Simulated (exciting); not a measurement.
# Zn K-edge absorption of ZnO (zincite), all-electron BSE, part 2 of 2

How far do the exchange and direct terms reshape the Zn K edge of ZnO (zincite)?

exciting sodium; X-ray absorption, core-level Bethe-Salpeter equation, exchange and statically screened direct term, Tamm-Dancoff, all-electron LAPW+lo PBEsol.

So far. Step 5 (Independent particles): Maxima (height): 12.7 eV (1.10). The spectrum differs from the singlet run by 49 % r.m.s. Moving the earlier curve by +3.2 eV leaves 19 %. The highest maximum lies at 12.7 eV (1.10), against 9.8 eV (1.00). Step 6 (Exchange alone): Maxima (height): 12.7 eV (1.10). The spectrum is that of the independent-particle run within 1 %.

## 8. Coarser mesh

Changed against the first singlet run: k mesh from 5×5×3 to 3×3×2.

input.xml

```
<input>
  <title>ZnO</title>
  <structure speciespath="." autormt="false" epslat="1.0e-5">
    <crystal>
      <basevect>6.1403022134 0.0000000000 0.0000000000</basevect>
      <basevect>-3.0701511067 5.3176577037 0.0000000000</basevect>
      <basevect>0.0000000000 0.0000000000 9.8373642927</basevect>
    </crystal>
    <species speciesfile="Zn.xml" rmt="2.097">
      <atom coord="0.6666666667 0.3333333333 0.0000000000"/>
      <atom coord="0.3333333333 0.6666666667 0.5000000000"/>
    </species>
    <species speciesfile="O.xml" rmt="1.520">
      <atom coord="0.3333333333 0.6666666667 0.8790100000"/>
      <atom coord="0.6666666667 0.3333333333 0.3790100000"/>
    </species>
  </structure>
  <groundstate do="skip" xctype="GGA_PBE_SOL" ngridk="5 5 3" rgkmax="7" gmaxvr="14" nempty="8" swidth="0.001" maxscl="100" epsengy="1e-5"/>
  <xs xstype="BSE" ngridk="3 3 2" ngridq="3 3 2" vkloff="0.097 0.273 0.493" rgkmax="7" nempty="23" gqmax="3" lmaxapwwf="5" lmaxemat="2" broad="0.03050" tevout="true">
    <energywindow intv="349.035 350.652" points="439"/>
    <screening screentype="full" nempty="41"/>
    <BSE xas="true" xasspecies="1" xasatom="1" xasedge="K" bsetype="singlet" nstlxas="1 19"/>
    <qpointset>
      <qpoint>0 0 0</qpoint>
    </qpointset>
    <plan>
      <doonly task="xsgeneigvec"/>
      <doonly task="writepmatxs"/>
      <doonly task="scrgeneigvec"/>
      <doonly task="scrwritepmat"/>
      <doonly task="screen"/>
      <doonly task="scrcoulint"/>
      <doonly task="exccoulint"/>
    </plan>
  </xs>
</input>
```

input.xml for the last start (plan only)

```
  <plan>
    <doonly task="bse"/>
  </plan>
```

Started as:

```console
$ OMP_NUM_THREADS=1 mpirun -n 4 exciting
$ OMP_NUM_THREADS=4 exciting
```

Numbers of over 12 decimals in the logs are rounded to 6 here.

Log:

```text
| EXCITING SODIUM started for task xsgeneigvec ( 301)                          =
One-shot GS runs for BSE calculations
One-shot GS runs for k+qmt/2 grids
Info(xsgeneigvec): Generating eigenvectors for Q-point      1
Info(xsgeneigvec): Generation of eigenvectors finished
| EXCITING SODIUM started for task writepmatxs ( 320)                          =
Info(writepmatxs): Momentum matrix elements finished
| EXCITING SODIUM started for task scrgeneigvec ( 401)                         =
One-shot GS runs for BSE calculations
One-shot GS runs for k+qmt/2 grids
[...]
Info(setup_bse_block): Setting up RR part of hamiltonian
Info(setup_bse_block): Singlet spin state
Info(bse): Diagonalizing RR Hamiltonian (TDA)
Info(bse): Invoking Lapack routine ZHEEVR
       684 eigen solutions found in the interval:
         i1=       1 i2=     684
Info(bse): Writing excition energies and oscillator strengths to text file.
Info(makespectrum_dist): Making spectrum using formula for coupling with time reversed AR basis.
Info(makespectrum_dist): Using formalism for vanishing momentum transfer.
Info(writederived): Writing quantities derived from the macroscopic dielectric function.
Info(bselauncher): Spectrum finished for iqmt=  1
Info(bselauncher): All done for BSE type singlet
```

Elapsed: 2 min, on 4 MPI ranks of Arm Neoverse V1, shared host.

These settings are cheaper. The spectrum differs from the singlet run by 6 % r.m.s. The highest maximum lies at 10.0 eV (1.10), against 9.8 eV (1.00). The first bright state moves from 1.46 to 1.56 eV. The lowest bare transition of this run lies at 1.61 eV, against 0.89. A coarse mesh samples few band energies, and it inflates the long-range part of the attraction.

```
E (eV)  first run  this run
  -3.0       0.03      0.03
  -2.0       0.03      0.03
  -1.0       0.05      0.05
   0.0       0.07      0.07
   1.0       0.11      0.12
   2.0       0.21      0.21
   3.0       0.39      0.38
   4.0       0.55      0.52
   5.0       0.58      0.60
   6.0       0.62      0.61
   7.0       0.65      0.65
   8.0       0.78      0.78
   9.0       0.94      0.93
  10.0       1.00      1.10
  11.0       0.94      0.93
  12.0       0.74      0.66
  13.0       0.61      0.63
  14.0       0.54      0.52
  15.0       0.42      0.36
  16.0       0.38      0.44
  17.0       0.39      0.40
  18.0       0.43      0.43
  19.0       0.51      0.52
  20.0       0.59      0.62
  21.0       0.54      0.53
```

## 9. The levels of theory side by side

| level | curve passes 0.15 (eV) | highest maximum (eV) | its height |
| --- | --- | --- | --- |
| IP | 4.2 | 12.7 | 1.10 |
| RPA | 4.2 | 12.7 | 1.10 |
| singlet | 1.5 | 9.8 | 1.00 |

| E (eV) | IP | RPA | singlet |
| --- | --- | --- | --- |
| -3.0 | 0.01 | 0.01 | 0.03 |
| -2.0 | 0.02 | 0.02 | 0.03 |
| -1.0 | 0.02 | 0.02 | 0.05 |
| 0.0 | 0.03 | 0.03 | 0.07 |
| 1.0 | 0.04 | 0.04 | 0.11 |
| 2.0 | 0.05 | 0.05 | 0.21 |
| 3.0 | 0.09 | 0.09 | 0.39 |
| 4.0 | 0.14 | 0.14 | 0.55 |
| 5.0 | 0.20 | 0.20 | 0.58 |
| 6.0 | 0.25 | 0.25 | 0.62 |
| 7.0 | 0.30 | 0.30 | 0.65 |
| 8.0 | 0.38 | 0.38 | 0.78 |
| 9.0 | 0.45 | 0.45 | 0.94 |
| 10.0 | 0.62 | 0.62 | 1.00 |
| 11.0 | 0.76 | 0.76 | 0.94 |
| 12.0 | 0.99 | 0.99 | 0.74 |
| 13.0 | 1.08 | 1.08 | 0.61 |
| 14.0 | 0.89 | 0.89 | 0.54 |
| 15.0 | 0.79 | 0.79 | 0.42 |
| 16.0 | 0.60 | 0.60 | 0.38 |
| 17.0 | 0.48 | 0.48 | 0.39 |
| 18.0 | 0.45 | 0.45 | 0.43 |
| 19.0 | 0.48 | 0.48 | 0.51 |
| 20.0 | 0.54 | 0.54 | 0.59 |
| 21.0 | 0.66 | 0.66 | 0.54 |

## 10. Summary of results

| Item | Value |
| --- | --- |
| absorber and edge | Zn K, atom 1 |
| surroundings | 4 O at 1.97 Å (tetrahedral, site symmetry 3m) |
| first bright state | 1.46 eV from the Kohn–Sham onset, on this mesh |
| highest maximum | 9.8 eV |
| cost of the BSE run | 11 min on 4 MPI ranks of Arm Neoverse V1, shared host; the last task ran on as many threads |

Is a core exciton bound? No bright one: the first bright state (over 5 % of the brightest) lies at 1.46 eV from the Kohn–Sham onset and at 0.57 eV from the lowest bare transition of its own mesh; weaker or dark states reach down to 0.27 eV. Exchange alone changes the independent-particle spectrum by 0.0 % r.m.s. A mesh of 75 points doesn't converge binding energies, and fine structure above the first lines is partly noise of the mesh. Exchange and the short-range direct term aren't converged in the kernel cutoff. The zero comes from the unshifted 5×5×3 ground-state mesh; it is exact only where the band minimum lies on that mesh. The Kohn–Sham onset, 9510 eV, is no photon energy (tabulated edge of the element: 9659 eV): the scale needs a rigid shift. Bands and screening come from semilocal DFT, whose small gap overscreens. Vibrations and energy-dependent lifetimes are left out. The structure is a published determination, not relaxed.

[Banner, clock and machine lines of the logs are left out without a mark of their own.]

[Logs are printed without paths, hosts, clocks, repeated set-up lines and the standing remarks that a program may print on its own settings, such as how far it seeks lower states.]

[Hosts, paths, dates, database ids (printed as entryN), source tags and the programs' standing remarks are cut or masked in the printed files.]
